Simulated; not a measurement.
# Bands by layer and vacuum level of monolayer T-NbTe2, part 4 of 4

How far below the vacuum do the levels of monolayer T-NbTe2 lie, and where along the normal do they sit? The plain 1×1 cell leaves out the charge-density wave that the real sheet forms.

DFT, PBEsol, plane-wave PAW, default files, scalar-relativistic (the session's first sound run).

So far, work function, upper face (eV): step 3 (relaxation, PBEsol) 4.71; step 4 (bands by layer, PBEsol) 4.71; step 5 (with spin–orbit coupling, PBEsol spin-orbit) 4.69.

### 6. With LDA (continued)

Level of this step: DFT, LDA, plane-wave PAW, default files, scalar-relativistic.

From the Fermi level. Table of planar mean, electrostatic potential by z:

```
z (Å)  planar mean, electrostatic potential (eV)
  0.0                                       4.91
  0.5                                       4.91
  1.0                                       4.91
  1.5                                       4.91
  2.0                                       4.91
  2.5                                       4.91
  3.0                                       4.91
  3.5                                       4.91
  4.0                                       4.90
  4.5                                       4.89
  5.0                                       4.86
  5.5                                       4.71
  6.0                                       4.07
  6.5                                       1.41
  7.0                                      -2.27
  7.5                                      0.669
  8.0                                      -3.13
  8.5                                      -4.71
  9.0                                      -11.2
  9.5                                      -12.8
 10.0                                      -5.84
 10.5                                      -4.02
 11.0                                      0.332
 11.5                                      -1.54
 12.0                                    -0.0975
 12.5                                       3.69
 13.0                                       4.61
 13.5                                       4.83
 14.0                                       4.89
 14.5                                       4.90
 15.0                                       4.91
 15.5                                       4.91
 16.0                                       4.91
 16.5                                       4.91
 17.0                                       4.91
 17.5                                       4.91
 18.0                                       4.91
```

Levels are drawn here with a half width of 0.05 eV, so heights of A(k,E) don't compare between steps with other widths.

The two runs compared:

```
                      quantity  this run  base run  difference
work function, upper face (eV)     4.907    4.7115       0.196
work function, lower face (eV)     4.907    4.7115       0.196
```

One result that differs is the work function, upper face, 4.91 eV against 4.71 eV.

### 7. Another try

In this try the input is made faulty on purpose, to show what that does.

This step: DFT, PBEsol, plane-wave PAW, default files, scalar-relativistic; changed: total_charge = -6, scf.max_iter = 75.

Input file input.yaml:

```yaml
crystal:
  lattice:
    - [3.7204640794, 3.0e-10, 0.0]
    - [-1.86023204, 3.2220164065, 0.0]
    - [0.0, 0.0, 18.6365772019]
  atoms:
    - { symbol: Te, position: [0.3333333333, 0.6666666667, 0.5961024613] }
    - { symbol: Nb, position: [0.0, 0.0, 0.5] }
    - { symbol: Te, position: [0.6666666667, 0.3333333333, 0.4038975387] }
kpoints:
  mp_grid: { grid: [12, 12, 1] }
scf:
  occupations: { method: fermi_dirac, width: 0.05 }
  n_extra_bands: 8
  max_iter: 75
hamiltonian:
  xc: pbesol
  pseudopotentials: { kind: paw }
output:
  forces: true
  write_potential: true
  volumetric_format: []
  dos:
    projected: true
    de: 0.05
    e_range: [-30, 12]
    method: { smearing: { sigma: 0.15, scheme: gaussian } }
total_charge: -6
```

Run with:

```sh
$ dft run input.yaml --threads 2 --pin off --max-ram 4096MiB --backend cpu --events-out ev --progress --plain --runs-dir out
```

Numbers of over 12 decimals in the logs are rounded to 6 here.

Output:

```text
[...]
Crystal: 3 atoms, lattice volume = 223.404 Å³
Basis set: ecut = 420 eV, 4395 PW (Γ), exchange–correlation on 50×50×250 points (8 copies of the dense FFT grid, shifted against one another)
Bands: 34, of which v1, the nominal top of the filled ones, is band 26 counted from 1 (25 counted from 0)
Symmetry: 12 space group operations
[...]
k-points: 19 of 144
[...]
SCF iter   1: F=—  HF=-22798.653433 eV  |F-HF|=—  |Δ(HF+E_count)|=         —  Δρ=1.10e0  dr2=5.77e4  ethr=1.77e-3  ⟨swp⟩=50.2  Hψ=19003  notcnv=0  defer=79
[...]
SCF iter  43: F=-18281.196602 eV  HF=-18281.196602 eV  |F-HF|=4.40e-9  |Δ(HF+E_count)|=  1.78e-10  Δρ=1.36e-6  dr2=7.58e-9  ethr=1.96e-10  ⟨swp⟩=24.5  Hψ=7340  notcnv=0
SCF 1 converged in 43 iterations: F = -18281.196602 eV  dr2 = 7.58e-9
[...]
SCF converged after 43 iterations
Free energy (F): -18281.196602 eV
[...]
Internal energy: -18281.161160 eV  (E = F + TS)
E sigma→0 (E₀):  -18281.178881 eV
Entropy (-TS):   -0.035442 eV (-11.814 meV/atom)
Fermi energy:    3.469714 eV
[...]
--- Forces (eV/Å), atoms counted from 1 ---
  atom   1  Te     0.00000000     0.00000000     0.69465648
  atom   2  Nb     0.00000000     0.00000000     0.00000000
  atom   3  Te    -0.00000000    -0.00000000    -0.69465648
  max |Σ_I F_I| component: 2.31e-18 eV/Å
--- Band table (eV; the first three rows and the last of 19) ---
  k-point 0: bands = [... 22 lower, 1.5007, 2.5001, 2.5001, 2.5475, 2.5475, 2.7545, 3.9046, 5.3724, ... 4 higher]
  k-point 1: bands = [... 22 lower, 1.4219, 1.6615, 1.8968, 2.6448, 3.1205, 3.1221, 3.9530, 5.2447, ... 4 higher]
  k-point 2: bands = [... 22 lower, 1.3656, 1.6404, 1.7682, 2.5568, 3.4241, 3.5535, 3.9339, 5.0088, ... 4 higher]
  k-point 18: bands = [... 22 lower, 3.2165, 3.2165, 3.6107, 4.8457, 4.8457, 4.9914, 5.3919, 5.3919, ... 4 higher]
```

It took 33 s on 2 threads of Arm Neoverse V2, shared host; peak memory 0.51 GiB; 65 s of CPU time.

Residual by cycle:

cycle, log10 residual and a bar from the least value:
```
        1        4.8 ##############################
        5        3.5 ###########################
        9        2.9 ##########################
       12        2.5 #########################
       16        2.5 #########################
       20        2.3 ########################
       24        1.9 #######################
       28        1.9 #######################
       32        0.6 ####################
       35        0.3 ####################
       39       -3.2 ###########
       43       -8.1
```

The run finished. A setting was moved off its sound value on purpose, so it serves as a test and not as the result.

The fault put into the input: a charge that the system can't hold (total_charge = -6).

The two runs compared:

```
                                                                             quantity   this run  sound run  difference
                                                                     free energy (eV)  -18281.20  -18299.62        18.4
                                                         energy at zero smearing (eV)  -18281.18  -18299.61        18.4
                                                                smearing term TS (eV)   0.035442   0.020993      0.0144
                                                                    Fermi energy (eV)     3.4697     1.1106        2.36
                                                               gap by band count (eV)    -2.2982    -1.8189      -0.479
share of occupied states in no projected shell (of the occupied states in the window)     0.1659     0.0101       0.156
                                              DOS at the Fermi level (states/eV/cell)     4.0433     2.5097        1.53
                                                       work function, upper face (eV)     2.0324     4.7115       -2.68
                                                       work function, lower face (eV)     2.0324     4.7115       -2.68
```

The two runs differ clearly in the work function, upper face: 2.03 eV against 4.71 eV.

### 8. Summary of results

| Property | Result |
| --- | --- |
| work function | 4.71 eV |

The Fermi level of monolayer T-NbTe2 lies 4.71 eV below the vacuum. At 21.2 eV the valence spectrum has its highest listed peaks within 10.8 eV at 0.2 eV (Nb 4d), 2.4 eV (Nb 4d) and 4.0 eV (Te 5p). At 1486.7 eV the valence spectrum has its highest listed peaks within 13 eV at 0.2 eV (Nb 4d), 2.4 eV (Te 5p), 4.0 eV (Te 5p) and 10.8 eV (Te 5s). The shell named is the one with most of the intensity, cross sections included, not always the one with most states there. In the main run, from 1486.7 eV towards hard X-rays the Te 5s share grows by 17 points, as its cross section falls more slowly with photon energy than those of the shells it gains on. With spin-orbit coupling on, the work function moves from 4.71 to 4.69 eV. With LDA, the work function moves from 4.71 to 4.91 eV. The structure comes from a computed Materials Project entry, not from a measurement. This material forms a charge-density wave below an ordering temperature, which the 1×1 cell can't hold. The in-plane lattice is the parent's, not this functional's own. Small or evenly spaced maxima in the DOS and spectra can be ripples of the k-mesh.

[Logs are printed without paths, hosts, clocks, repeated set-up lines and the standing remarks that a program may print on its own settings, such as how far it seeks lower states.]

[Hosts, paths, dates, database ids (printed as entryN), source tags and the programs' standing remarks are cut or masked in the printed files.]

[Maps of the electrostatic potential energy from the program leave out the sawtooth potential of an applied field or a dipole correction, so their vacuum need not be flat; work functions include it.]
